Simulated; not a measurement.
# Au_Zn in ZnS (F-43m), charge 0, part 2 of 2

Aim: the structure, spin and electronic states of Au_Zn in ZnS (F-43m) with charge 0. The model is a cell of 54 host atoms with 1 Zn taken out and 1 Au put in.

Plane-wave PAW DFT, r2SCAN; relaxation and single points of a defect supercell.

So far: Starting point; Relaxing the atoms, r2SCAN.

### Step 3. Single point on the relaxed structure

Level of this step: plane-wave PAW DFT, r2SCAN; single point of a neutral defect supercell on the structure relaxed with r2SCAN; PAW set soft_1.

The relaxed structure is kept and the sampling changed to a 2×2×2 shifted mesh. This run also reports how far each state near the gap is spread, and the spin density at the nuclei.

The sampling is now a 2×2×2 shifted mesh.

The input, q0_M1.point/input.yaml:

```yaml
crystal:
  checkpoint: "../q0_M1.relax.run"
  host: checkpoint
basis:
  ecutwfc: 500
  xc_grid: 2
hamiltonian:
  xc: r2scan
  pseudopotentials: { kind: paw, paw: { folder: soft_1 } }
kpoints:
  mp_grid: { grid: [2, 2, 2], shift: [0.5, 0.5, 0.5] }
magnetization:
  spin_polarized: true
  initial_magnetization: 1
  spin_locking: { lock_magnetization: hard }
scf:
  occupations: { method: fermi_dirac, width: 0.01 }
  max_iter: 60
output:
  forces: true
  eigenvalues: true
  charged_corrections:
    epsilon: 6.09
    static_epsilon: 9.21
    defect_position: [0.666667, 0.333333, 0.666667]
  eigenstates: { localisation: true }
  populations: true
  efg: {}
  band_densities: [{ bands: [v1, v1] }, { bands: [c1, c1] }]
  write_density: true
  write_potential: true
  volumetric_format: npy
checkpoint:
  read: "../q0_M1.relax.run"
  write: "../q0_M1.point.run"
  compress: false
  write_wavefunctions: false
  write_every: 100000
```

On the command line:

```
$ dft run input.yaml --threads 4 --pin off --max-ram 15073MiB --backend cpu --events-out ev --progress --plain --runs-dir out
```

Numbers of over 12 decimals in the logs are rounded to 6 here.

What it wrote:

```text
[...]
crystal.checkpoint: the structure is that of <dir>, a `relax` run, at its step 6: its result, under r2scan at a charge of 0 e; 54 atoms read, 0 with a starting moment; crystal.structure_sha256 for this input is
Au: output.efg is read without spin–orbit coupling, which moves field gradients at and beside such atoms by some per cent and up to a factor of two; PAW files take it under magnetization.noncollinear and magnetization.spin_orbit
[...]
Crystal: 54 atoms, lattice volume = 1057.178 Å³
Basis set: ecut = 500 eV, 26813 PW (Γ), exchange–correlation on 180×180×180 points (8 copies of the dense FFT grid, shifted against one another)
Bands: 301, of which v1, the nominal top of the filled ones, is band 247 counted from 1 (246 counted from 0)
Symmetry: 1 space group operations
[...]
k-points: 4 of 8 (time reversal used)
[...]
Stability of the state it starts from, as read at its close in the collinear treatment: not read, because the mixer in use, unlike msr1, does not test its closes by its own steps (another_mixer); its run was given moments
Starting moments: Σ|m| = 1 μB on 54 of 54 sites; this step starts from the density that it was given
[...]
SCF iter  15: F=-124139.485863 eV  HF=-124139.485863 eV  |F-HF|=5.03e-9  |Δ(HF+E_count)|=   7.00e-9  Δρ=3.89e-7 (↑3.88e-7 ↓3.89e-7)  dr2=5.08e-9  dr2_τ=4.32e-11  dr2_m=1.75e-10  M=1.000 μB ∫|m|=1.124 μB  ethr=3.75e-12  ⟨swp⟩=8.0  Hψ=14594  notcnv=0
SCF 1 converged in 15 iterations: F = -124139.485863 eV  dr2 = 5.08e-9
[...]
this state was not tested for a lower state beside it, because the mixer in use, unlike msr1, does not test its closes by its own steps (another_mixer; see scf.mixing.algorithm and scf.lower_state_search)
SCF converged after 15 iterations
Magnetization: 1.0000 μB (247.0000 up, 246.0000 down)
Absolute magnetization: 1.1276 μB (∫|ρ↑−ρ↓|, with the PAW one-centre terms)
[...]
Per-site moments (μB) at R_I (Å): [(0.000122061, 0.959552), (0.018164, 0.956672), (0.000142153, 0.959617), [... 51 left out ...]
Free energy (F): -124139.485863 eV
[...]
Internal energy: -124139.484674 eV  (E = F + TS)
E sigma→0 (E₀):  -124139.485269 eV
Entropy (-TS):   -0.001189 eV (-0.022 meV/atom)
Fermi energy:    6.159940 (↑ 7.450666, ↓ 6.159940) eV
[...]
--- Forces (eV/Å), atoms counted from 1 ---
  atom   1  Zn     0.01911667     0.03692736     0.01764233
  atom   2  S      0.02038959    -0.00997853    -0.05162502
  [... 2 atoms left out ...]
  atom   5  Zn     0.00974685     0.06905578    -0.03890774
  [... 5 atoms left out ...]
  atom  11  Zn     0.09752488     0.07088905     0.07319455
  [... 10 atoms left out ...]
  atom  22  S     -0.02820428     0.08242910     0.04893574
  [... 1 atom left out ...]
  atom  24  S     -0.13188124     0.11376923    -0.10247514
  [... 3 atoms left out ...]
  atom  28  S     -0.10229358    -0.11694861     0.09827860
  [... 8 atoms left out ...]
  atom  37  Zn     0.09957696     0.00487449     0.02949893
  [... 2 atoms left out ...]
  atom  40  S      0.06397568    -0.12699807    -0.17872514
  [... 2 atoms left out ...]
  atom  43  Zn     0.02138881     0.00121626    -0.00240052
  [... 3 atoms left out ...]
  atom  47  Au    -0.04409042     0.07754141     0.10693667
  [... 3 atoms left out ...]
  atom  51  Zn     0.11205214     0.02602438     0.00370957
  [... 3 atoms left out ...]
  max |Σ_I F_I| component: 1.10e-3 eV/Å
--- PAW observables at the nuclei: V_zz in 10²¹ V/m², potentials from the cell's mean, atoms counted from 1 ---
  [... 8 lines on atoms farther from the defect left out ...]
  atom   5  Zn V_zz =    -0.888742   η = 0.3718   by run symmetry: allowed
            electrostatic potential = -3942.584178 V   contact ρ = 169878.725365 e/Å³   contact ρ_s (e/Å³): all electrons -0.166421, valence -0.163730
  [... 10 lines on atoms farther from the defect left out ...]
  atom  11  Zn V_zz =    -1.324738   η = 0.4092   by run symmetry: allowed
[...]
atom  22  S  V_zz =    +0.862575   η = 0.3196   by run symmetry: allowed
[...]
atom  24  S  V_zz =    +3.919108   η = 0.1245   by run symmetry: allowed
[...]
atom  28  S  V_zz =    +4.938030   η = 0.1473   by run symmetry: allowed
[...]
atom  37  Zn V_zz =    +0.844225   η = 0.2764   by run symmetry: allowed
[...]
atom  40  S  V_zz =    +2.584224   η = 0.1345   by run symmetry: allowed
[...]
atom  43  Zn V_zz =    -0.706784   η = 0.1382   by run symmetry: allowed
[...]
atom  47  Au V_zz =   -22.820184   η = 0.1238   by run symmetry: allowed
[...]
atom  51  Zn V_zz =    +0.998195   η = 0.2758   by run symmetry: allowed
[...]
--- Band table (eV; the first three rows and the last of 8) ---
[...]
[... further k-points left out ...]
--- Löwdin populations: 54 sites ---
  site symbol       q [e]    m [muB]
     0     Zn     10.6754     0.0000
     1      S      7.1209     0.0259
  [... 2 atoms left out ...]
     4     Zn     10.6726     0.0001
  [... 5 atoms left out ...]
    10     Zn     10.6706    -0.0000
  [... 10 atoms left out ...]
    21      S      7.0173     0.0467
  [... 1 atom left out ...]
    23      S      6.9794     0.1721
  [... 3 atoms left out ...]
    27      S      6.9500     0.2033
  [... 8 atoms left out ...]
    36     Zn     10.6751    -0.0001
  [... 2 atoms left out ...]
    39      S      7.0084     0.1487
  [... 2 atoms left out ...]
    42     Zn     10.6707    -0.0001
  [... 3 atoms left out ...]
    46     Au     18.3810     0.2303
  [... 3 atoms left out ...]
    50     Zn     10.6749    -0.0002
  [... 3 atoms left out ...]
  spilling = 0.010499 (of n_electrons = 493.000000)
--- Band densities, each state counted as filled ---
  window                                       electrons  max residual (eV)  cut levels
  bands: [v1, v1]                    1.000000 + 1.000000             1.6e-4           0
  bands: [c1, c1]                    1.000000 + 1.000000             2.9e-4           0
```

Wall time 11 min (4 threads of Arm Neoverse V1, shared host); peak memory 8.2 GiB; 39 min of CPU time.

Under r2SCAN at a 2×2×2 shifted mesh the largest force component on this structure is 0.18 eV/Å, so it isn't at rest in these settings.

From eigenstates.tsv, first k-point; energies on the run's zero. The participation number counts the atoms that a state is spread over, of 54; bands count from 0.

```csv
spin,band,energy (eV),occupation,participation,largest share on,share
down,239,5.115,1.00,36.1,S14,0.05
down,240,5.257,1.00,34.2,S22,0.07
down,241,5.262,1.00,33.0,S22,0.07
down,242,5.530,1.00,33.9,S30,0.05
down,243,5.541,1.00,34.5,S50,0.05
down,244,5.826,1.00,6.7,Au47,0.29
down,245,6.199,0.02,7.6,Au47,0.24
down,246,6.325,0.00,6.9,Au47,0.28
down,247,8.908,0.00,53.2,Au47,0.02
down,248,9.650,0.00,51.3,Zn31,0.03
down,249,9.800,0.00,51.5,Zn13,0.03
up,241,5.233,1.00,33.6,S22,0.07
up,242,5.476,1.00,30.8,Au47,0.07
up,243,5.485,1.00,31.6,Au47,0.06
up,244,5.764,1.00,7.0,Au47,0.28
up,245,5.977,1.00,11.1,Au47,0.19
up,246,6.007,1.00,10.5,Au47,0.20
up,247,8.894,0.00,53.2,Au47,0.03
up,248,9.645,0.00,51.7,Zn31,0.03
up,249,9.790,0.00,52.1,Zn13,0.03
up,250,9.986,0.00,48.2,Zn21,0.05
up,251,9.993,0.00,50.6,Zn21,0.03
```

Löwdin populations of the atoms near the centre, and their excess over far atoms of the same element, which can also hold differences between inequivalent host sites (the log counts sites from 0):

```csv
atom,distance from the centre (Å),electrons,excess
Au47,0.18,18.381,-
S24,2.41,6.979,-0.149
S40,2.42,7.008,-0.120
S28,2.43,6.950,-0.179
S22,2.55,7.017,-0.111
Zn37,3.77,10.675,0.000
Zn51,3.79,10.675,0.000
Zn5,3.79,10.673,-0.002
```

The largest moments in the atoms' spheres: Au47 0.22, S28 0.12, S24 0.10, S40 0.09, S22 0.03, S32 0.03 μB.

Contact couplings A = (2/3) μ0 ge μB gN μN ρs / (2S h), for each element's most abundant magnetic isotope:

```csv
atom,isotope,distance from the centre (Å),contact spin density (e/Å³),A (MHz)
Au47,197Au,0.18,-3.98,-45.8
S28,33S,2.43,0.479,24.4
S24,33S,2.41,0.420,21.4
S40,33S,2.42,0.363,18.5
Zn35,67Zn,3.82,-0.203,-8.4
Zn51,67Zn,3.79,-0.196,-8.1
Zn37,67Zn,3.77,-0.174,-7.2
Zn5,67Zn,3.79,-0.166,-6.9
Zn25,67Zn,3.84,-0.151,-6.3
Zn53,67Zn,3.86,-0.146,-6.1
```

Spin density in the ac plane at fractional y = 0.333, through the centre, with atoms of Zn and Au within 0.45 Å of it.

Values in units of 1e-2 e/Å³, 13 rows by 16 columns, each cell a mean:
```
 0.0  0.0  0.0  0.0  0.0  0.4  0.0  0.2  0.5  0.0  0.1  0.2  0.0  0.0  0.0  0.0
 0.0  0.0  0.0  0.0  0.0  0.0  0.0  0.2  2.1  2.8  0.6  0.0  0.0  0.0  0.0  0.0
 0.0  0.0  0.0  0.0  0.0  0.0  0.0  0.1  0.4  0.6  0.2  0.0  0.0  0.0  0.0  0.0
 0.1  0.0  0.0  0.0  0.1  0.1  0.0  0.1  1.3  7.0  7.5 -0.2 -0.1  0.0  0.0  0.1
 0.6  0.0  0.1  0.0  0.0  0.5  0.1  0.0  0.3  2.2  6.8  7.4  0.0  0.8  0.2  0.2
 0.0  0.0  0.2  0.2  0.1  0.0  0.1  0.4  0.4  0.1  2.8  5.6  0.6  1.8  1.7  0.0
 0.1  0.0  0.0  0.1  0.0  0.0  0.0  0.2  0.8  0.4  0.0  0.4  0.2  0.3  0.8  0.3
 0.0  0.0  0.0  0.0  0.0  0.0  0.0  0.0  0.1  0.2  0.1  0.0  0.0  0.0  0.0  0.0
 0.7  0.0  0.1  0.0  0.0  0.2  0.0  0.0  0.0  0.0  0.6  0.2  0.0  0.0  0.0  0.4
 0.1  0.0  0.2  0.2  0.0  0.0  0.0  0.0  0.1  0.1  0.0  0.1  0.0  0.0  0.0  0.0
 0.0  0.0  0.0  0.1  0.2  0.1  0.0  0.0  0.2  0.2  0.1  0.0  0.0  0.0  0.0  0.0
 0.0  0.0  0.0  0.0  0.0  0.0  0.0  0.0  0.0  0.0  0.0  0.0  0.0  0.0  0.0  0.0
 0.0  0.0  0.0  0.0  0.2  0.7  0.0  0.1  0.1  0.0  0.6  0.2  0.0  0.0  0.0  0.0
```
Columns run along a (11.4 Å), rows up along c (11.4 Å). Atoms in or near the plane, at fractional coordinates: Zn at (0.00, 0.00), Zn at (0.00, 0.33), Zn at (0.00, 0.66), Zn at (0.33, 0.00), Zn at (0.33, 0.33), Zn at (0.33, 0.67), Zn at (0.67, 0.00), Zn at (0.67, 0.33), Au at (0.65, 0.66).

Valence density in the ac plane at fractional y = 0.333, through the centre, with atoms of Zn and Au within 0.45 Å of it. It is the smooth field of the valence electrons, not physical close to the nuclei.

Ten steps, logarithmic in the rise over the least value, from '0' (0 e/Å³) to '9' (29 e/Å³), each cell a mean:
```
87311111137852112212488521111126
33211222212332122222123311222212
11111222221100112222111101122221
00000112221000001222100000012221
00000011111000000111100000001111
10000001121100000123321000000111
42000001255310000146653100000245
96210001369841000146886310000259
97311111148852111125787521111136
33211222212332112222455421122222
11111222211111112221122211122221
10000122221000001222100000012221
10000001111000000111100000001121
10000001121100000011110000000121
42000001245310000013552100000245
96210001269851000013797310000148
87311111137862111112588521111126
33211222212332112222134321222212
11111222221110112222111111122221
00000112221000001222110000012221
00000011111000000111110000001111
10000001121100000011210000000121
42000001256310000013553100000245
96210001379841100113798310000259
```
Columns run along a (11.4 Å), rows up along c (11.4 Å). Atoms in or near the plane, at fractional coordinates: Zn at (0.00, 0.00), Zn at (0.00, 0.33), Zn at (0.00, 0.66), Zn at (0.33, 0.00), Zn at (0.33, 0.33), Zn at (0.33, 0.67), Zn at (0.67, 0.00), Zn at (0.67, 0.33), Au at (0.65, 0.66).

Electrostatic potential energy in the ac plane at fractional y = 0.333, through the centre, with atoms of Zn and Au within 0.45 Å of it. With pseudopotentials it is smooth inside the atoms' cores, unlike the true potential.

Ten even steps from '_' (-58 eV) to '@' (11 eV), each cell a mean:
```
__..==%%@@@@@@@@%%++..__::**@@@@%%%%@@%%==____--##@@@@@@@@@@**::
++==**%%@@%%####%%%%##++++##@@%%##**##%%%%**==++##@@%%####%%%%##
@@@@@@@@@@%%##**##%%@@@@@@@@@@@@%%****##@@@@@@@@@@@@@@##****%%@@
@@@@@@@@@@@@%%%%##%%@@@@@@@@@@@@@@%%%%%%@@@@@@@@@@@@@@@@%%##%%@@
@@@@@@@@@@@@@@@@@@@@@@@@@@@@@@@@@@@@@@@@@@@@@@@@@@@@@@@@@@@@@@@@
@@@@@@@@@@@@@@@@%%##%%@@@@@@@@@@@@@@%%####%%@@@@@@@@@@@@@@%%%%%%
==##@@@@@@@@@@%%++----++%%@@@@@@@@%%**----==##@@@@@@@@@@@@##==::
__::##@@@@@@@@@@**..____==%%@@@@@@@@**--::::--**@@@@@@@@@@##--__
__..==%%@@@@@@@@%%==..__::**@@@@@@@@%%++::::::==%%@@@@@@@@%%**::
++==**%%@@%%##%%%%%%**==++##@@@@%%%%@@%%**==--++%%@@@@%%##%%%%##
@@@@@@@@@@%%##**##@@@@@@@@@@@@@@%%##%%@@@@%%%%%%@@@@@@%%****%%@@
@@@@@@@@@@@@%%%%%%%%@@@@@@@@@@@@@@%%%%%%@@@@@@@@@@@@@@@@%%##%%@@
@@@@@@@@@@@@@@@@@@@@@@@@@@@@@@@@@@@@@@@@@@@@@@@@@@@@@@@@@@@@@@@@
@@@@@@@@@@@@@@@@%%##%%@@@@@@@@@@@@@@@@%%%%%%@@@@@@@@@@@@@@%%%%%%
==##@@@@@@@@@@%%**--::++%%@@@@@@@@@@%%++----**%%@@@@@@@@@@##==::
__::**@@@@@@@@@@**..____==%%@@@@@@@@%%==____..++%%@@@@@@@@##--__
____==%%@@@@@@@@%%++..__::**@@@@@@@@@@##--____--##@@@@@@@@@@**::
++==**%%@@%%####%%%%##++++##@@@@%%##%%@@%%++==++##@@%%%%##%%@@%%
@@%%@@@@@@%%##**##%%@@@@@@@@@@@@%%##**%%@@@@%%%%@@@@@@%%**##%%@@
@@@@@@@@@@@@@@%%%%%%@@@@@@@@@@@@@@%%##%%@@@@@@@@@@@@@@@@%%##%%@@
@@@@@@@@@@@@@@@@@@@@@@@@@@@@@@@@@@@@@@@@@@@@@@@@@@@@@@@@@@@@@@@@
@@@@@@@@@@@@@@@@%%##%%@@@@@@@@@@@@@@@@%%##%%@@@@@@@@@@@@@@%%%%%%
==##@@@@@@@@@@%%++::::++%%@@@@@@@@@@%%++::--**%%@@@@@@@@@@##==::
__::**@@@@@@@@@@++..____==%%@@@@@@@@%%++____..++%%@@@@@@@@##--__
```
Columns run along a (11.4 Å; values clipped at the 3rd and 97th percentile), rows up along c (11.4 Å). Atoms in or near the plane, at fractional coordinates: Zn at (0.00, 0.00), Zn at (0.00, 0.33), Zn at (0.00, 0.66), Zn at (0.33, 0.00), Zn at (0.33, 0.33), Zn at (0.33, 0.67), Zn at (0.67, 0.00), Zn at (0.67, 0.33), Au at (0.65, 0.66).

From the caveats of place-levels on the r2SCAN run of this state at a 2×2×2 shifted mesh, each cut to its opening words:

- charge 0 (1 μB): flagged: stability check not made

### Step 4. What came out

| Property | Result |
| --- | --- |
| charge | 0 |
| total moment | 1.00 μB, locked in the input |
| energy gained in the first finished relaxation of this state as set up | 0.72 eV, from the randomly displaced start |
| largest displacement from the ideal sites | 0.22 Å |
| neighbours of Au47 | S 2.39, S 2.42, S 2.46, S 2.55, Zn 3.67, Zn 3.73, Zn 3.74, Zn 3.75, Zn 3.79 Å |
| move of Au47 off its site | 0.19 Å |
| states at the filling edge | highest filled above lowest empty |
| largest moment in an atom's sphere | 0.22 μB on Au47 |

What this shows: At charge 0 the cell relaxes by 0.72 eV from its start (a figure that depends in part on that start) in its first finished relaxation; after the last one (r2SCAN) atoms stand up to 0.22 Å from the ideal sites. place-levels (r2SCAN) holds charge 0 at 1 μB, and puts (+1/0) at 0.06 eV and (0/−1) at 0.80 eV above the valence top, with a gap of 2.70 eV. The energy fell by 0.720 eV from the randomly displaced start; against the sites as typed, S22 ends farthest off, by 0.22 Å, once the mean shift is taken out. Under r2SCAN at a 2×2×2 shifted mesh, the highest filled level lies above the lowest empty one, over k-points or spin channels, under a smearing of 0.01 eV. Keep in mind: r2SCAN makes the gap too small and tends to spread out bound carriers; spin–orbit coupling, which can matter with heavy atoms, is left out; force components of up to 0.18 eV/Å remain in a run at the final settings.

[Logs are printed without paths, hosts, clocks, repeated set-up lines and the standing remarks that a program may print on its own settings, such as how far it seeks lower states.]

[Hosts, paths, dates, database ids (printed as entryN), source tags and the programs' standing remarks are cut or masked in the printed files.]

[A defect's name tells the site on which it was built; relaxed atoms can leave that site.]

[For some hosts the program warned that the k-mesh of the response run may be too coarse for force constants and the static dielectric constant; such warnings are not shown here.]
